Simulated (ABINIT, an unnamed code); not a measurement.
# A GW chain in ABINIT: Be2C (Fm-3m), part 2 of 3

How does a plane-wave GW calculation on Be2C (Fm-3m) run from the first input to the gap?

ABINIT 10.8.3.22 (patched build); PBE and many-body steps on it, plane waves. Known limits of the many-body steps: not at the basis limit; coarse k mesh.

So far. Step 2 (Ground state): The gap is indirect, with the least direct gap 3.00 eV higher.

The database entry behind the starting cell differs from later determinations by our own check (0.1 to 0.3 % short, probably kX units), so it need not match the best structure at ambient conditions.

### Step 3. Bands along the symmetry lines

Level of this step: DFT, PBE, plane waves, norm-conserving pseudopotentials (ABINIT).

The cheap functional maps the bands first; the places of the edges decide which points the dearer methods must see.

Input file run.abi:

```
acell 3*1.0 Angstrom
rprim 
  -0.000000000000 2.165000000000 2.165000000000
  2.165000000000 0.000000000000 2.165000000000
  2.165000000000 2.165000000000 -0.000000000000
ntypat 2
znucl 4 6
natom 3
typat 1 1 2
xred 
  0.250000000000 0.250000000000 0.250000000000
  0.750000000000 0.750000000000 0.750000000000
  0.000000000000 0.000000000000 0.000000000000
pp_dirpath "pseudos"
pseudos "Be.upf, C.upf"
ecut 38
iscf -2
irdden 1
kptopt 0
nkpt 50
kpt 
  0.00000000 0.00000000 0.00000000
  0.06250000 0.00000000 0.06250000
  0.12500000 0.00000000 0.12500000
  0.18750000 0.00000000 0.18750000
  0.25000000 0.00000000 0.25000000
  0.31250000 0.00000000 0.31250000
  0.37500000 0.00000000 0.37500000
  0.43750000 0.00000000 0.43750000
  0.50000000 0.00000000 0.50000000
  0.51562500 0.03125000 0.51562500
  0.53125000 0.06250000 0.53125000
  0.54687500 0.09375000 0.54687500
  0.56250000 0.12500000 0.56250000
  0.57812500 0.15625000 0.57812500
  0.59375000 0.18750000 0.59375000
  0.60937500 0.21875000 0.60937500
  0.62500000 0.25000000 0.62500000
  0.37500000 0.37500000 0.75000000
  0.32812500 0.32812500 0.65625000
  0.28125000 0.28125000 0.56250000
  0.23437500 0.23437500 0.46875000
  0.18750000 0.18750000 0.37500000
  0.14062500 0.14062500 0.28125000
  0.09375000 0.09375000 0.18750000
  0.04687500 0.04687500 0.09375000
  0.00000000 0.00000000 0.00000000
  0.06250000 0.06250000 0.06250000
  0.12500000 0.12500000 0.12500000
  0.18750000 0.18750000 0.18750000
  0.25000000 0.25000000 0.25000000
  0.31250000 0.31250000 0.31250000
  0.37500000 0.37500000 0.37500000
  0.43750000 0.43750000 0.43750000
  0.50000000 0.50000000 0.50000000
  0.50000000 0.46875000 0.53125000
  0.50000000 0.43750000 0.56250000
  0.50000000 0.40625000 0.59375000
  0.50000000 0.37500000 0.62500000
  0.50000000 0.34375000 0.65625000
  0.50000000 0.31250000 0.68750000
  0.50000000 0.28125000 0.71875000
  0.50000000 0.25000000 0.75000000
  0.50000000 0.21875000 0.71875000
  0.50000000 0.18750000 0.68750000
  0.50000000 0.15625000 0.65625000
  0.50000000 0.12500000 0.62500000
  0.50000000 0.09375000 0.59375000
  0.50000000 0.06250000 0.56250000
  0.50000000 0.03125000 0.53125000
  0.50000000 0.00000000 0.50000000
istwfk *1
nband 13
nbdbuf 2
tolwfr 1e-08
nstep 40
prtwf 0
prtvol 0
indata_prefix "in"
outdata_prefix "out"
tmpdata_prefix "tmp"
```

Command:

```
abinit run.abi > log
```

Numbers of over 12 decimals in the logs are rounded to 6 here.

The log of the run:

```text
.Version 10.8.3.22 of ABINIT. v10.8.2 released Aug 2026.

 Symmetries : space group Fm -3 m (#225); Bravais cF (face-center cubic)
[... echo of the input left out ...]
== DATASET  1 ==================================================================
-   mpi_nproc: 1, omp_nthreads: -1 (-1 if OMP is not activated)

--- !DatasetInfo
iteration_state: {dtset: 1, }
dimensions: {natom: 3, nkpt: 50, mband: 13, nsppol: 1, nspinor: 1, nspden: 1, mpw: 1554, }
cutoff_energies: {ecut:  38.0, pawecutdg:  -1.0, }
electrons: {nelect:   1.20000000E+01, charge:   0.00000000E+00, occopt:   1.00000000E+00, tsmear:   1.00000000E-02, }

 Real(R)+Recip(G) space primitive vectors, cartesian coordinates (Bohr,Bohr^-1):
 R(1)=  0.0000000  4.0912571  4.0912571  G(1)= -0.1222118  0.1222118  0.1222118
 R(2)=  4.0912571  0.0000000  4.0912571  G(2)=  0.1222118 -0.1222118  0.1222118
 R(3)=  4.0912571  4.0912571  0.0000000  G(3)=  0.1222118  0.1222118 -0.1222118
 Unit cell volume ucvol=  1.3696207E+02 bohr^3
 Angles (23,13,12)=  6.00000000E+01  6.00000000E+01  6.00000000E+01 degrees

 getcut: wavevector=  0.0000  0.0000  0.0000  ngfft=  36  36  36
         ecut(hartree)=     38.000   => boxcut(ratio)=   2.24220

 getcut : COMMENT -
  Note that boxcut > 2.2 ; recall that boxcut=Gcut(box)/Gcut(sphere) = 2
  is sufficient for exact treatment of convolution.
  Such a large boxcut is a waste : you could raise ecut
  e.g. ecut=   47.760760 Hartrees makes boxcut=2

--- Pseudopotential description ------------------------------------------------
- Be Generated using ONCVPSP code by D. R. Hamann
-  4.00000   4.00000  171031                  znucl, zion, pspdat
12 -101130 1 -1 1358                          pspcod,pspxc,lmax,lloc,mmax
     nproj     2     2
  pspatm : epsatm=    3.09777737
         --- l  ekb(1:nproj) -->
             0   -6.963791   -2.566656
             1   -2.597416   -0.573818
 pspatm: atomic psp has been read  and splines computed

- C Generated using ONCVPSP code by D. R. Hamann
-  6.00000   4.00000  171031                  znucl, zion, pspdat
12 -101130 1 -1 1248                          pspcod,pspxc,lmax,lloc,mmax
     nproj     2     2
  pspatm : epsatm=    4.31346680
         --- l  ekb(1:nproj) -->
             0    6.481548    0.385504
[...]
pspatm: atomic psp has been read  and splines computed

--------------------------------------------------------------------------------

================================================================================
 prteigrs : about to open file out_EIG
 Non-SCF case, kpt    1 (  0.00000  0.00000  0.00000), residuals and eigenvalues=
  8.34E-09  6.77E-10  1.14E-09  1.24E-09  1.59E-09  3.09E-09  1.32E-09  4.11E-09
  4.13E-09  2.48E-09  1.76E-09  5.72E-09  1.48E-08
 -3.3665E+00 -3.3651E+00 -2.5755E-01  2.9454E-01  2.9454E-01  2.9454E-01
  4.4785E-01  4.4785E-01  4.4785E-01  5.4267E-01  7.7960E-01  7.7960E-01
  7.7960E-01
[...]
8.36E-09  6.18E-09  7.33E-09  1.78E-08  3.16E-07
[...]
8.1312E-01
[...]
Non-SCF case, kpt   49 (  0.50000  0.03125  0.53125), residuals and eigenvalues=
[...]
8.9171E-01
 Non-SCF case, kpt   50 (  0.50000  0.00000  0.50000), residuals and eigenvalues=
[...]
-3.3660E+00 -3.3656E+00 -1.2519E-01  4.6206E-02  1.2105E-01  1.2105E-01
  3.3770E-01  5.0724E-01  7.8193E-01  7.8193E-01  8.5725E-01  8.9089E-01
  8.9089E-01

--- !ResultsGS
iteration_state: {dtset: 1, }
comment   : Summary of ground state results
lattice_vectors:
- [ -0.0000000,   4.0912571,   4.0912571, ]
- [  4.0912571,   0.0000000,   4.0912571, ]
- [  4.0912571,   4.0912571,  -0.0000000, ]
lattice_lengths: [   5.78591,    5.78591,    5.78591, ]
lattice_angles: [ 60.000,  60.000,  60.000, ] # degrees, (23, 13, 12)
lattice_volume:   1.3696207E+02
convergence: {deltae:  0.000E+00, res2:  0.000E+00, residm:  9.884E-09, diffor:  0.000E+00, }
etotal    :  -3.39588598E+01
entropy   :   0.00000000E+00
fermie    :   2.94541807E-01
cartesian_stress_tensor: null
pressure_GPa: null
xred      :
- [  2.5000E-01,   2.5000E-01,   2.5000E-01, Be]
- [  7.5000E-01,   7.5000E-01,   7.5000E-01, Be]
- [  0.0000E+00,   0.0000E+00,   0.0000E+00,  C]
cartesian_forces: null
force_length_stats: {min: null, max: null, mean: null, }

 Integrated electronic density in atomic spheres:
 ------------------------------------------------
 Atom  Sphere_radius  Integrated_density
[...]
================================================================================

 ----iterations are completed or convergence reached----

 Mean square residual over all n,k,spin=   42.359E-10; max=  98.836E-10
 reduced coordinates (array xred) for    3 atoms
[...]
0.750000000000      0.750000000000      0.750000000000
       0.000000000000      0.000000000000      0.000000000000

 cartesian coordinates (angstrom) at end:
    1      1.082500     1.082500     1.082500
    2      3.247500     3.247500     3.247500
    3      0.000000     0.000000     0.000000
 length scales=  1.889726125908  1.889726125908  1.889726125908 bohr
              =  1.000000000000  1.000000000000  1.000000000000 angstroms
 prteigrs : about to open file out_EIG
 Eigenvalues (hartree) for nkpt=  50  k points:
 kpt#   1, nband= 13, wtk=  1.00000, kpt=  0.0000  0.0000  0.0000 (reduced coord)
[...]
kpt#   2, nband= 13, wtk=  1.00000, kpt=  0.0625  0.0000  0.0625 (reduced coord)
[...]
kpt#   3, nband= 13, wtk=  1.00000, kpt=  0.1250  0.0000  0.1250 (reduced coord)
[...]
kpt#  49, nband= 13, wtk=  1.00000, kpt=  0.5000  0.0313  0.5313 (reduced coord)
  -3.36602   -3.36558   -0.12479    0.04671    0.11833    0.12004    0.34258    0.50977
   0.77629    0.78265    0.85232    0.88685    0.89171
 kpt#  50, nband= 13, wtk=  1.00000, kpt=  0.5000  0.0000  0.5000 (reduced coord)
  -3.36599   -3.36558   -0.12519    0.04621    0.12105    0.12105    0.33770    0.50724
   0.78193    0.78193    0.85725    0.89089    0.89089

== END DATASET(S) ==============================================================
================================================================================

 -outvars: echo values of variables after computation  --------
            nband          13
             nkpt          50
          spgroup         225
 [... the other variables as echoed above ...]

 Calculation completed.
```

This step gave:

* gap: 1.174 eV
* k of the valence top: 0, 0, 0
* k of the conduction bottom: 0.5, 0, 0.5
* least direct gap: 4.172 eV

The gap is 1.174 eV, as in the run before at this level.

Electronic bands along the path, in eV, zero at the top of the highest filled band; v1 is the highest filled band, c1 the lowest empty one:

| point | v4 | v3 | v2 | v1 | c1 | c2 | c3 | c4 |
| --- | --- | --- | --- | --- | --- | --- | --- | --- |
| Γ | -15.02 | 0.00 | 0.00 | 0.00 | 4.17 | 4.17 | 4.17 | 6.75 |
| halfway | -13.74 | -3.15 | -3.10 | -3.10 | 4.14 | 4.95 | 8.50 | 8.50 |
| X | -11.42 | -6.76 | -4.72 | -4.72 | 1.17 | 5.79 | 13.26 | 13.26 |
| halfway | -11.34 | -6.64 | -5.54 | -4.53 | 2.03 | 6.38 | 12.74 | 12.77 |
| U | -11.26 | -6.84 | -6.27 | -3.98 | 3.32 | 8.34 | 11.56 | 11.59 |
| jump to K | -11.26 | -6.84 | -6.27 | -3.98 | 3.32 | 8.34 | 11.56 | 11.59 |
| halfway | -13.58 | -5.05 | -3.60 | -1.09 | 5.92 | 6.31 | 7.73 | 8.25 |
| Γ | -15.02 | 0.00 | 0.00 | 0.00 | 4.17 | 4.17 | 4.17 | 6.75 |
| halfway | -14.05 | -4.82 | -1.16 | -1.16 | 5.52 | 5.52 | 6.20 | 8.63 |
| L | -12.17 | -8.71 | -1.83 | -1.83 | 5.05 | 5.05 | 7.04 | 9.82 |
| halfway | -11.71 | -8.03 | -4.11 | -3.38 | 5.18 | 6.63 | 9.81 | 10.66 |
| W | -11.10 | -6.25 | -5.89 | -5.89 | 5.72 | 8.16 | 9.59 | 9.59 |
| halfway | -11.27 | -6.53 | -5.56 | -5.11 | 2.96 | 6.84 | 11.20 | 13.19 |
| X | -11.42 | -6.76 | -4.72 | -4.72 | 1.17 | 5.79 | 13.26 | 13.26 |

The electronic bands as a text plot (rows in eV, shown from -8.0 to 7.2 only):

```
    6.9 |+++++          +        ++  ++++      +++    ++     +
    6.2 |             ++        +++         +++      +        ++
    5.6 |  +++    ++++        ++ ++++      +++++    +  +++++    +
    5.0 | +  +++++          ++     +++   ++     +++++++
    4.3 |++++ ++           +         ++++                   +
    3.7 |
    3.1 |       ++       ++                                  +
    2.4 |               +                                     +
    1.8 |         +    +                                       +
    1.2 |          ++++                                         +
    0.5 |
   -0.1 |**                        ******
   -0.7 | ***                    **  *  ****
   -1.4 |  **                   *  **       ****
   -2.0 |    *                **   **    **     *****
   -2.6 |                   **   **                 **
   -3.3 |     **           *               *         **
   -3.9 |       **       **     ***                   **
   -4.5 |       *********     **            *          **      **
   -5.2 |         *   *     **  *                       **   ***
   -5.8 |              **  *                             *****
   -6.4 |          ** *****   **             **          *******
   -7.1 |            *    ****                          *       *
   -7.7 |                                      *       *
         Γ           X  U|K            Γ         L        W     X
```

### Step 4. Empty states on the mesh, 4×4×4 mesh, 72 bands

The sums over transitions need many empty states on a uniform mesh; this step solves for them.

Input file run.abi:

```
acell 3*1.0 Angstrom
rprim 
  -0.000000000000 2.165000000000 2.165000000000
  2.165000000000 0.000000000000 2.165000000000
  2.165000000000 2.165000000000 -0.000000000000
ntypat 2
znucl 4 6
natom 3
typat 1 1 2
xred 
  0.250000000000 0.250000000000 0.250000000000
  0.750000000000 0.750000000000 0.750000000000
  0.000000000000 0.000000000000 0.000000000000
pp_dirpath "pseudos"
pseudos "Be.upf, C.upf"
ecut 38
ngkpt 4 4 4
nshiftk 1
shiftk 0 0 0
kptopt 1
chksymbreak 0
iscf -2
irdden 1
istwfk *1
nband 72
nbdbuf 6
tolwfr 1e-09
nstep 60
prtvol 0
indata_prefix "in"
outdata_prefix "out"
tmpdata_prefix "tmp"
```

Command:

```
abinit run.abi > log
```

The log of the run:

```text
.Version 10.8.3.22 of ABINIT. v10.8.2 released Aug 2026.

 Symmetries : space group Fm -3 m (#225); Bravais cF (face-center cubic)
[... echo of the input left out ...]
== DATASET  1 ==================================================================
-   mpi_nproc: 1, omp_nthreads: -1 (-1 if OMP is not activated)

--- !DatasetInfo
iteration_state: {dtset: 1, }
dimensions: {natom: 3, nkpt: 8, mband: 72, nsppol: 1, nspinor: 1, nspden: 1, mpw: 1540, }
cutoff_energies: {ecut:  38.0, pawecutdg:  -1.0, }
electrons: {nelect:   1.20000000E+01, charge:   0.00000000E+00, occopt:   1.00000000E+00, tsmear:   1.00000000E-02, }

 Real(R)+Recip(G) space primitive vectors, cartesian coordinates (Bohr,Bohr^-1):
 R(1)=  0.0000000  4.0912571  4.0912571  G(1)= -0.1222118  0.1222118  0.1222118
 R(2)=  4.0912571  0.0000000  4.0912571  G(2)=  0.1222118 -0.1222118  0.1222118
 R(3)=  4.0912571  4.0912571  0.0000000  G(3)=  0.1222118  0.1222118 -0.1222118
 Unit cell volume ucvol=  1.3696207E+02 bohr^3
 Angles (23,13,12)=  6.00000000E+01  6.00000000E+01  6.00000000E+01 degrees

 getcut: wavevector=  0.0000  0.0000  0.0000  ngfft=  36  36  36
         ecut(hartree)=     38.000   => boxcut(ratio)=   2.24220

 getcut : COMMENT -
  Note that boxcut > 2.2 ; recall that boxcut=Gcut(box)/Gcut(sphere) = 2
  is sufficient for exact treatment of convolution.
  Such a large boxcut is a waste : you could raise ecut
  e.g. ecut=   47.760760 Hartrees makes boxcut=2

--- Pseudopotential description ------------------------------------------------
- Be Generated using ONCVPSP code by D. R. Hamann
-  4.00000   4.00000  171031                  znucl, zion, pspdat
12 -101130 1 -1 1358                          pspcod,pspxc,lmax,lloc,mmax
     nproj     2     2
  pspatm : epsatm=    3.09777737
         --- l  ekb(1:nproj) -->
             0   -6.963791   -2.566656
             1   -2.597416   -0.573818
 pspatm: atomic psp has been read  and splines computed

- C Generated using ONCVPSP code by D. R. Hamann
-  6.00000   4.00000  171031                  znucl, zion, pspdat
12 -101130 1 -1 1248                          pspcod,pspxc,lmax,lloc,mmax
     nproj     2     2
  pspatm : epsatm=    4.31346680
         --- l  ekb(1:nproj) -->
             0    6.481548    0.385504
[...]
pspatm: atomic psp has been read  and splines computed

--------------------------------------------------------------------------------

================================================================================
 prteigrs : about to open file out_EIG
 Non-SCF case, kpt    1 (  0.00000  0.00000  0.00000), residuals and eigenvalues=
  4.01E-10  2.79E-10  1.15E-11  7.62E-11  1.00E-10  2.58E-10  4.60E-11  4.71E-11
  5.39E-10  7.35E-11  9.00E-11  8.45E-11  6.49E-10  4.34E-11  9.71E-11  9.96E-10
  1.75E-10  1.10E-10  1.33E-10  9.63E-10  2.60E-11  1.00E-10  8.00E-10  2.84E-11
[...]
-3.3665E+00 -3.3651E+00 -2.5755E-01  2.9454E-01  2.9454E-01  2.9454E-01
  4.4785E-01  4.4785E-01  4.4785E-01  5.4267E-01  7.7960E-01  7.7960E-01
  7.7960E-01  9.0978E-01  9.0978E-01  1.0097E+00  1.2241E+00  1.3694E+00
[...]
3.9309E+00  4.0996E+00  4.0996E+00  4.0996E+00  4.2868E+00  4.2868E+00
  4.4258E+00  4.4258E+00  4.4258E+00  4.6726E+00  4.6726E+00  4.6775E+00
 prteigrs : prtvol=0 or 1, do not print more k-points.

--- !ResultsGS
iteration_state: {dtset: 1, }
comment   : Summary of ground state results
lattice_vectors:
- [ -0.0000000,   4.0912571,   4.0912571, ]
- [  4.0912571,   0.0000000,   4.0912571, ]
- [  4.0912571,   4.0912571,  -0.0000000, ]
lattice_lengths: [   5.78591,    5.78591,    5.78591, ]
lattice_angles: [ 60.000,  60.000,  60.000, ] # degrees, (23, 13, 12)
lattice_volume:   1.3696207E+02
convergence: {deltae:  0.000E+00, res2:  0.000E+00, residm:  9.958E-10, diffor:  0.000E+00, }
etotal    :  -3.39588598E+01
entropy   :   0.00000000E+00
fermie    :   2.94541807E-01
cartesian_stress_tensor: null
pressure_GPa: null
xred      :
- [  2.5000E-01,   2.5000E-01,   2.5000E-01, Be]
- [  7.5000E-01,   7.5000E-01,   7.5000E-01, Be]
- [  0.0000E+00,   0.0000E+00,   0.0000E+00,  C]
cartesian_forces: null
force_length_stats: {min: null, max: null, mean: null, }

 Integrated electronic density in atomic spheres:
 ------------------------------------------------
 Atom  Sphere_radius  Integrated_density
[...]
================================================================================

 ----iterations are completed or convergence reached----

 Mean square residual over all n,k,spin=   30.163E-11; max=  99.579E-11
 reduced coordinates (array xred) for    3 atoms
[...]
0.750000000000      0.750000000000      0.750000000000
       0.000000000000      0.000000000000      0.000000000000

 cartesian coordinates (angstrom) at end:
    1      1.082500     1.082500     1.082500
    2      3.247500     3.247500     3.247500
    3      0.000000     0.000000     0.000000
 length scales=  1.889726125908  1.889726125908  1.889726125908 bohr
              =  1.000000000000  1.000000000000  1.000000000000 angstroms
 prteigrs : about to open file out_EIG
 Eigenvalues (hartree) for nkpt=   8  k points:
 kpt#   1, nband= 72, wtk=  0.01563, kpt=  0.0000  0.0000  0.0000 (reduced coord)
[...]
3.17327    3.17327    3.17672    3.72309    3.93091    4.09955    4.09955    4.09955
   4.28677    4.28677    4.42579    4.42579    4.42579    4.67263    4.67263    4.67745
 prteigrs : prtvol=0 or 1, do not print more k-points.

== END DATASET(S) ==============================================================
================================================================================

 -outvars: echo values of variables after computation  --------
            nband          72
             nkpt           8
          spgroup         225
 [... the other variables as echoed above ...]

 Calculation completed.
```

Numbers from this step:

| Property | Result |
| --- | --- |
| gap | 1.174 eV |
| k of the valence top | 0, 0, 0 |
| k of the conduction bottom | 0.5, 0.5, 0 |
| least direct gap | 4.172 eV |
| k points computed | 8 |
| lowest point of the top converged band, above the valence top | 102.4375 eV |

On this mesh the gap is 1.174 eV.

(Continued in part 3 of 3.)

[Paths, hosts, dates, memory and timing lines, banners, echoed tables and standing remarks are left out of the program output.]

[Logs are printed without paths, hosts, clocks, repeated set-up lines and the standing remarks that a program may print on its own settings, such as how far it seeks lower states.]

[Runs of the session that timed out or met a known fault of the program may be left out.]

[Hosts, paths, dates, database ids (printed as entryN), source tags and the programs' standing remarks are cut or masked in the printed files.]

[G0W0 gaps are taken among the corrected bands and points alone; a level outside them can change the order at an edge.]

[Where the unnamed code stands beside ABINIT at settings called matched, ABINIT's density can come from a denser mesh and the files from another edition; pairs whose starting gaps differed by over 0.03 eV were left out, so agreement reads better than it is.]
